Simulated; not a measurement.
# Magnetic state of hypothetical GdCd2N2 from several starts, part 2 of 2

Wanted: the moments of hypothetical GdCd2N2 and the energy of each order that was tried.

Plane-wave spin-polarised DFT; first run at PBEsol with U = 3.6 eV on Gd f; each input names its own settings.

So far. Step 3 (Relaxing the structure): Little changed from the start: no atom moved by 0.005 Å and no cell edge by 0.1 %.

### 4. Run 1 (ferro +)

Level of this step: PBEsol with U = 3.6 eV on Gd f; plane-wave spin-polarised DFT, collinear, default PAW files, self-consistent single point.

The first start has every moment pointing the same way.

Contents of input.yaml:

```yaml
crystal:
  lattice:
    - [3.49058937, 0.0, 0.0]
    - [-1.74529468, 3.02293907, 0.0]
    - [0.0, 0.0, 7.37602275]
  atoms:
    - { symbol: Gd, position: [0.0, 0.0, 0.0], spin: 7.0 }
    - { symbol: Cd, position: [0.66666667, 0.33333333, 0.34457003] }
    - { symbol: Cd, position: [0.33333333, 0.66666667, 0.65542997] }
    - { symbol: "N", position: [0.66666667, 0.33333333, 0.82060955] }
    - { symbol: "N", position: [0.33333333, 0.66666667, 0.17939045] }
magnetization:
  spin_polarized: true
kpoints:
  mp_grid: { grid: [10, 10, 4] }
hamiltonian:
  xc: pbesol
  hubbard: { sites: [{ species: Gd, l: f, u_eff: 3.6 }] }
scf:
  occupations: { method: fermi_dirac, width: 0.02 }
  lower_state_search: "off"
checkpoint:
  write: ground.run
  compress: false
  write_wavefunctions: false
  write_every: 100000
```

Started as:

```bash
> dft run input.yaml --threads 2 --pin off --max-ram 5120MiB --backend cpu --events-out ev --progress --plain --runs-dir out
```

Numbers of over 12 decimals in the logs are rounded to 6 here.

Log:

```text
[...]
Crystal: 5 atoms, lattice volume = 77.831 Å³
Basis set: ecut = 420 eV, 1519 PW (Γ)
Bands: 45, of which v1, the nominal top of the filled ones, is band 34 counted from 1 (33 counted from 0)
Symmetry: 12 space group operations
[...]
k-points: 50 of 400
[...]
Starting moments: Σ|m| = 7 μB on 1 of 5 sites
[...]
SCF iter   1: F=—  HF=-26353.456274 eV  |F-HF|=—  |Δ(HF+E_count)|=         —  Δρ=1.75e-1 (↑1.64e-1 ↓1.75e-1)  dr2=9.08e0  dr2_m=2.00e1  M=7.075 μB ∫|m|=7.281 μB  β_m=1.00  ethr=3.10e-3  ⟨swp⟩=5.4  Hψ=14566  notcnv=0
[...]
SCF iter  14: F=-26354.894312 eV  HF=-26354.894312 eV  |F-HF|=9.80e-9  |Δ(HF+E_count)|=  1.86e-10  Δρ=2.90e-6 (↑2.90e-6 ↓2.56e-6)  dr2=1.74e-8  dr2_m=3.70e-10  M=6.957 μB ∫|m|=7.152 μB  ethr=1.47e-10  ⟨swp⟩=3.0  Hψ=9752  notcnv=0
SCF 1 converged in 14 iterations: F = -26354.894312 eV  dr2 = 1.74e-8
[...]
SCF converged after 14 iterations
Magnetization: 6.9570 μB (37.4785 up, 30.5215 down)
Absolute magnetization: 7.1525 μB (∫|ρ↑−ρ↓|, with the PAW one-centre terms)
[...]
Per-site moments (μB) at R_I (Å): [(6.858481, 0.994478), (0.000900855, 0.971420), (0.000900855, 0.971420), (-0.043816, 0.971420), (-0.043816, 0.971420)]
Free energy (F): -26354.894312 eV
[...]
Internal energy: -26354.892809 eV  (E = F + TS)
E sigma→0 (E₀):  -26354.893561 eV
Entropy (-TS):   -0.001503 eV (-0.301 meV/atom)
Fermi energy:    14.422978 eV
[...]
Occupation matrices written to <dir>
```

The job ended after 11 s (2 threads of Arm Neoverse V2, shared host; peak memory 0.59 GiB).

Reading the cycles: dr2 is the Hartree energy of the density residual (eV), the measure of convergence; HF is the Harris–Foulkes estimate of the energy, which meets the free energy F at convergence.

Site moment by atom:

| atom | site moment (μB) |
| --- | --- |
| Gd1 | 6.86 |
| Cd2 | 0.00 |
| Cd3 | 0.00 |
| N4 | -0.04 |
| N5 | -0.04 |

The run ends ferromagnetic, with moments up to 6.86 μB.

### 5. Start 2: antiferro q=(0,1/2,0) +−

Wavevectors q are in fractions of the reciprocal vectors of the first cell as typed.

Opposed moments come next; the k mesh has the same density, so that energies compare.

This order needs a doubled cell of 10 atoms.

input.yaml, the sections that differ from step 4:

```yaml
crystal:
  lattice:
    - [3.49058937, 0.0, 0.0]
    - [-3.49058936, 6.04587814, 0.0]
    - [0.0, 0.0, 7.37602275]
  atoms:
    - { symbol: Gd, position: [0.0, 0.0, 0.0], spin: 7.0 }
    - { symbol: Gd, position: [0.0, 0.5, 0.0], spin: -7.0 }
    - { symbol: Cd, position: [0.66666667, 0.166666665, 0.34457003] }
    - { symbol: Cd, position: [0.66666667, 0.666666665, 0.34457003] }
    - { symbol: Cd, position: [0.33333333, 0.333333335, 0.65542997] }
    - { symbol: Cd, position: [0.33333333, 0.833333335, 0.65542997] }
    - { symbol: "N", position: [0.66666667, 0.166666665, 0.82060955] }
    - { symbol: "N", position: [0.66666667, 0.666666665, 0.82060955] }
    - { symbol: "N", position: [0.33333333, 0.333333335, 0.17939045] }
    - { symbol: "N", position: [0.33333333, 0.833333335, 0.17939045] }
kpoints:
  mp_grid: { grid: [10, 5, 4] }
# magnetization, hamiltonian, scf, checkpoint: as in step 4
```

Log:

```text
[...]
Crystal: 10 atoms, lattice volume = 155.661 Å³
Basis set: ecut = 420 eV, 3035 PW (Γ)
Bands: 90, of which v1, the nominal top of the filled ones, is band 68 counted from 1 (67 counted from 0)
Symmetry: 4 space group operations
[...]
k-points: 66 of 200
[...]
Starting moments: Σ|m| = 14 μB on 2 of 10 sites
Starting magnetic order: antiferromagnet; a translation exchanges its spin sublattices: spin-degenerate at every k-point
[...]
SCF iter   1: F=—  HF=-52707.183586 eV  |F-HF|=—  |Δ(HF+E_count)|=         —  Δρ=1.69e-1 (↑1.69e-1 ↓1.69e-1)  dr2=1.86e1  dr2_m=3.98e1  M=0.000 μB ∫|m|=14.339 μB  β_m=1.00  ethr=3.10e-3  ⟨swp⟩=5.2  Hψ=18464  notcnv=0  defer=280
[...]
SCF iter  14: F=-52709.782933 eV  HF=-52709.782933 eV  |F-HF|=1.35e-8  |Δ(HF+E_count)|=   4.53e-8  Δρ=2.38e-6 (↑2.38e-6 ↓2.38e-6)  dr2=2.86e-8  dr2_m=3.94e-10  M=0.000 μB ∫|m|=14.145 μB  ethr=7.35e-11  ⟨swp⟩=3.2  Hψ=12268  notcnv=0
SCF 1 converged in 14 iterations: F = -52709.782933 eV  dr2 = 2.86e-8
[...]
SCF converged after 14 iterations
Magnetization: 0.0000 μB (68.0000 up, 68.0000 down)
Absolute magnetization: 14.1470 μB (∫|ρ↑−ρ↓|, with the PAW one-centre terms)
[...]
Per-site moments (μB) at R_I (Å): [(6.853712, 0.994478), (-6.853712, 0.994478), (-0.000161824, 0.971420), (0.000161824, 0.971420), (0.000161824, 0.971420), (-0.000161824, 0.971420), (-0.015359, 0.971420), (0.015359, 0.971420), (0.015359, 0.971420), (-0.015359, 0.971420)]
Free energy (F): -52709.782933 eV
[...]
Internal energy: -52709.778105 eV  (E = F + TS)
E sigma→0 (E₀):  -52709.780519 eV
Entropy (-TS):   -0.004828 eV (-0.483 meV/atom)
Fermi energy:    14.445155 eV
[...]
Occupation matrices written to <dir>
```

The job ended after 34 s (2 threads; peak memory 1.5 GiB).

Site moment by atom:

| atom | site moment (μB) |
| --- | --- |
| Gd1 | 6.85 |
| Gd2 | -6.85 |
| Cd3 | 0.00 |
| Cd4 | 0.00 |
| Cd5 | 0.00 |
| Cd6 | 0.00 |
| N7 | -0.02 |
| N8 | 0.02 |
| N9 | 0.02 |
| N10 | -0.02 |

The run ends antiferromagnetic, with moments up to 6.85 μB, 0.569 meV an atom above the first run in free energy.

### 6. Ranking

Lowest of the starts tried; no proof of the ground state. Ranking, by row:

| typed order | final state | order kept | energy over the lowest (meV an atom) | energy (meV a magnetic atom) | largest moment (μB) | net moment (μB a cell) | atoms |
| --- | --- | --- | --- | --- | --- | --- | --- |
| ferro + | ferromagnetic | yes | 0 | 0 | 6.858 | 6.957 | 5 |
| antiferro q=(0,1/2,0) +- | antiferromagnetic | yes | 0.569 | 2.846 | 6.854 | 0 | 10 |

### 7. Results

| Item | Value |
| --- | --- |
| lowest state found | ferromagnetic (typed ferro +) |
| largest site moment in that state | 6.86 μB |
| net moment a cell in that state | 6.96 μB |
| next state | antiferromagnetic, 2.85 meV a magnetic atom higher |

What this shows: Of the runs that finished, the ferromagnetic state from the start «ferro +» lies lowest, with moments up to 6.86 μB, 2.8 meV a magnetic atom below the next, an antiferromagnetic state. The moments on Gd change by no more than 1 % between the orders, so they keep their size. These are free energies at a smearing of 0.02 eV. Over both relaxations the volume changed by -34.1 %. The shortest Gd–Gd distance went from 4.34 to 3.49 Å.

What this leaves open: Only free energies at a smearing of 0.02 eV are compared; with states at the Fermi level the differences shift at zero width. Only the starts of this study were tried; further patterns, canted and longer-period orders are not in the ranking. The program's own search for lower states was off in the run that this rests on. The 4f shell is half filled, so it carries no orbital moment to first order.

[Logs and program files are shortened in this print: banners, set-up blocks, solver, clock and traceback lines can be left out without a mark of their own.]

[Logs are printed without paths, hosts, clocks, repeated set-up lines and the standing remarks that a program may print on its own settings, such as how far it seeks lower states.]

[Hosts, paths, dates, database ids (printed as entryN), source tags and the programs' standing remarks are cut or masked in the printed files.]

[Where a cell is said to come from a database of computed structures, the database is the Materials Project.]
